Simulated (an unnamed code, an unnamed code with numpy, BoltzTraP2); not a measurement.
# Carriers in CdS (Hawleyite), part 2 of 3

How do electrons and holes move in CdS (Hawleyite)? Find the band edges, their curvature and the transport coefficients against doping.

unnamed code; DFT LDA, scalar-relativistic, plane waves, PAW; PAW set soft_1.

So far, gap on the ground-state mesh (eV): step 2 (a first look on a coarse mesh) 0.862; step 3 (k-mesh 8×8×8, smearing width 0.02 eV) 0.864; step 5 (k-mesh 8×8×8, smearing width 0.01 eV, other band count) 0.864.

## Step 6: Transport from the interpolated bands

The bands are interpolated by star functions and summed on a fine mesh. With rigid bands and one relaxation time τ, the Seebeck coefficient is free of τ and the conductivities scale with it.

This step: DFT LDA, scalar-relativistic, plane waves, PAW; PAW set soft_1 (unnamed code with numpy post-processing).

This step gave:

```yaml
hole_density_of_states_mass_at_300_k: 2.17 m_e, all valleys
electron_density_of_states_mass_at_300_k: 0.106 m_e, all valleys; rough where light
gap_used: 0.8641 eV
```

Rigid bands, constant relaxation time; rows that the mesh does not resolve are left out; x, y and z agree. Transport, by row, the first 40 of 45 rows:

```
T (K)  doping (cm^-3, + holes)  mu - E_VBM (eV)  S x (uV/K)  sigma/tau x (1/(Ω m s))  kappa_e/tau x (W/(m K s))  S² sigma/tau x (W/(m K² s))  R_H, B along z (cm³/C)  Lorenz number (1e-8 V²/K²)  conductivity mass (m_e)  minority/majority carriers  mean S with tau ~ 1/DOS (uV/K)
  300                 -1.00e21            2.178        -9.1                  5.89e19                    4.30e14                       4.91e9                -0.00576                        2.44                    0.479                    2.10e-38                             2.3
  300                 -3.00e20            1.675       -14.2                  2.72e19                    1.98e14                       5.47e9                 -0.0204                        2.43                    0.311                    2.00e-29                             0.1
  300                 -1.00e20            1.357       -22.3                  1.26e19                    9.19e13                       6.30e9                 -0.0622                        2.42                    0.223                    1.30e-23                            -1.7
  300                 -3.00e19            1.129       -39.3                  5.12e18                    3.64e13                       7.89e9                  -0.208                        2.37                    0.165                    2.80e-19                             -13
  300                 -1.00e19            1.004       -72.5                  2.06e18                    1.39e13                      1.08e10                  -0.626                        2.24                    0.137                    1.10e-16                             -33
  300                 -1.00e18           0.8776        -210                  2.42e17                    1.40e12                      1.07e10                   -6.29                        1.92                    0.116                    1.40e-13                          -164.6
  300                 -1.00e17           0.8094      -399.5                  2.49e16                    1.37e11                       3.97e9                   -62.8                        1.83                    0.113                    2.00e-11                          -348.1
  300                  1.00e17           0.1728       801.1                  3.44e15                    1.86e10                       2.21e9                    74.9                         1.8                    0.818                    2.10e-11                           752.9
  300                  1.00e18           0.1132       602.8                  3.44e16                    1.86e11                      1.25e10                    7.48                         1.8                    0.818                    2.10e-13                           554.7
  300                  3.00e18           0.0845       508.3                  1.03e17                    5.59e11                      2.67e10                    2.49                         1.8                    0.818                    2.30e-14                           460.4
  300                  1.00e19           0.0527         405                  3.45e17                    1.87e12                      5.66e10                   0.744                        1.81                    0.817                    2.00e-15                           358.1
  300                  3.00e19           0.0222       311.7                  1.04e18                    5.66e12                      1.01e11                   0.245                        1.82                    0.814                    2.10e-16                           267.1
  300                  1.00e20          -0.0161       212.3                  3.49e18                    1.95e13                      1.57e11                  0.0714                        1.87                    0.808                    1.40e-17                           173.6
  300                  3.00e20          -0.0642       129.8                  1.04e19                    6.32e13                      1.76e11                  0.0227                        2.01                    0.809                    7.30e-19                              98
  300                  1.00e21          -0.1567          65                  3.34e19                    2.28e14                      1.41e11                 0.00628                        2.27                    0.842                    6.10e-21                            41.7
  600                 -3.00e20            1.668       -28.4                  2.69e19                    3.91e14                      2.17e10                 -0.0205                        2.42                    0.314                    7.70e-15                             0.1
  600                 -1.00e20            1.348       -44.7                  1.25e19                    1.77e14                      2.50e10                 -0.0628                        2.37                    0.226                    1.10e-11                            -5.2
  600                 -3.00e19            1.117       -78.7                  4.94e18                    6.60e13                      3.06e10                  -0.211                        2.23                    0.171                     3.30e-9                           -32.6
  600                 -1.00e19           0.9836      -133.3                  1.93e18                    2.37e13                      3.43e10                  -0.635                        2.05                    0.146                     1.30e-7                           -79.2
  600                 -3.00e18           0.8865      -215.7                  6.28e17                    7.25e12                      2.92e10                   -2.12                        1.92                    0.135                     2.80e-6                          -159.7
  600                 -1.00e18           0.8184      -302.9                  2.16e17                    2.42e12                      1.98e10                   -6.37                        1.87                    0.131                     3.20e-5                          -245.8
  600                 -1.00e17           0.6942      -496.5                  2.20e16                    2.68e11                       5.41e9                   -63.4                        2.03                    0.129                      0.0035                          -439.5
  600                  1.00e17           0.4017       844.5                  3.50e15                    1.97e11                       2.50e9                    55.5                        9.39                    0.808                      0.0035                            -320
  600                  1.00e18           0.2828       687.5                  3.41e16                    3.84e11                      1.61e10                    6.74                        1.88                    0.826                     3.60e-5                           609.6
  600                  3.00e18           0.2258       593.3                  1.02e17                    1.11e12                      3.60e10                    2.25                        1.81                    0.826                     3.90e-6                           544.1
  600                  1.00e19           0.1631       489.8                  3.41e17                    3.69e12                      8.18e10                   0.674                         1.8                    0.827                     3.50e-7                           444.1
  600                  3.00e19           0.1048       395.6                  1.02e18                    1.11e13                      1.60e11                   0.224                        1.81                    0.827                     3.80e-8                           350.6
  600                  1.00e20           0.0375       293.8                  3.40e18                    3.75e13                      2.94e11                  0.0666                        1.84                    0.828                     3.10e-9                             250
  600                  3.00e20          -0.0336       204.6                  1.01e19                    1.16e14                      4.24e11                  0.0217                        1.91                    0.834                    2.60e-10                           163.4
  600                  1.00e21          -0.1428       119.7                  3.28e19                    4.10e14                      4.70e11                 0.00612                        2.08                    0.859                    9.50e-12                            83.5
  900                 -3.00e20            1.658       -42.5                  2.66e19                    5.69e14                      4.80e10                 -0.0207                        2.38                    0.318                    7.80e-10                            -0.7
  900                 -1.00e20            1.333       -67.1                  1.22e19                    2.52e14                      5.48e10                 -0.0636                         2.3                    0.232                     1.50e-7                           -13.2
  900                 -3.00e19            1.095      -114.8                  4.70e18                    8.95e13                      6.19e10                  -0.214                        2.12                     0.18                     1.10e-5                           -54.8
  900                 -1.00e19           0.9483      -181.5                  1.78e18                    3.17e13                      5.87e10                  -0.645                        1.98                    0.158                     2.20e-4                          -117.9
  900                 -3.00e18           0.8292      -271.2                  5.70e17                    1.03e13                      4.19e10                   -2.15                           2                    0.149                      0.0034                          -207.3
  900                 -1.00e18           0.7382      -352.4                  2.00e17                    5.26e12                      2.49e10                   -6.19                        2.91                        -                       0.032                          -294.8
  900                 -1.00e17           0.6233        -355                  5.25e16                    8.46e12                       6.61e9                   -21.4                        17.9                        -                        0.59                          -416.1
  900                  1.00e17           0.5825      -217.2                  3.65e16                    1.16e13                       1.72e9                   -25.6                        35.3                        -                        0.59                          -458.2
  900                  1.00e18           0.4709         509                  4.11e16                    1.05e13                      1.06e10                  -0.783                        28.4                        -                       0.034                          -508.8
  900                  3.00e18           0.3879       614.2                  1.02e17                    5.62e12                      3.85e10                    1.73                        6.12                    0.831                       0.004                          -223.9
```

Mean of the diagonal. The Seebeck coefficient by p-type doping:

```
p-type doping (cm^-3)  300 K (μV/K)  600 K (μV/K)  900 K (μV/K)
               1.0e17           801           844          -217
               1.0e18           603           688           509
               3.0e18           508           593           614
               1.0e19           405           490           540
               3.0e19           312           396           448
               1.0e20           212           294           346
               3.0e20           130           205           254
               1.0e21            65           120           162
```

The density of states by energy, zero at the valence-band maximum; read off at these points:

```
energy (eV)  density of states (states/eV/cell)
      -1.50                                2.13
      -1.46                                2.19
      -1.40                                2.12
      -1.30                                2.12
      -1.20                                2.07
      -1.10                                2.16
      -1.00                                2.12
      -0.90                                2.11
      -0.80                                2.06
      -0.70                                1.60
      -0.60                                1.27
      -0.50                                1.06
      -0.40                               0.889
      -0.30                               0.708
      -0.20                               0.553
      -0.10                               0.365
       0.00                               0.028
       0.10                                   0
       0.20                                   0
       0.30                                   0
       0.40                                   0
       0.50                                   0
       0.60                                   0
       0.70                                   0
       0.80                                   0
       0.90                               0.002
       1.00                               0.005
       1.10                                0.01
       1.20                               0.014
       1.30                               0.018
       1.40                              0.0230
       1.50                               0.024
       1.60                               0.039
       1.70                              0.0460
       1.80                               0.054
       1.90                              0.0690
       2.00                               0.074
       2.10                               0.099
       2.20                               0.094
       2.30                               0.113
```

The hot, lightly doped rows show conduction by both carriers. Its onset is set by the gap, which a semilocal level does not get right.

Settings: bands on 20×20×20 points, 1607 star functions (5 a point), sums on 120×120×120; no shift of the gap.

The thermal density-of-states mass of electrons, 0.11 mₑ, agrees with 0.098 mₑ from the curvature and the valley count.

Wall times in the study that this comes from, which may hold more runs than are used here (unnamed code, LDA, CdS, 2 atoms, cutoff 420 eV), all on 4 threads of Arm Neoverse V2, shared host:

| run | k-mesh | dense mesh | wall time |
| --- | --- | --- | --- |
| SCF | 6×6×6 | – | 0.93 s |
| SCF | 8×8×8 | – | 0.75 s |
| SCF, dense-mesh levels and bands, from a saved state | 8×8×8 | 20×20×20 | 4.3 s |
| SCF and states at listed k-points, from a saved state | 8×8×8 | – | 2 s |

Each time is that of one step. Some steps read the files of earlier runs, which need not all be listed here.

(Part 2 of 3 ends here.)

[Launcher and loader lines and one remark on files are left out of these logs.]

[Logs are printed without paths, hosts, clocks, repeated set-up lines and the standing remarks that a program may print on its own settings, such as how far it seeks lower states.]

[Hosts, paths, dates, database ids (printed as entryN), source tags and the programs' standing remarks are cut or masked in the printed files.]
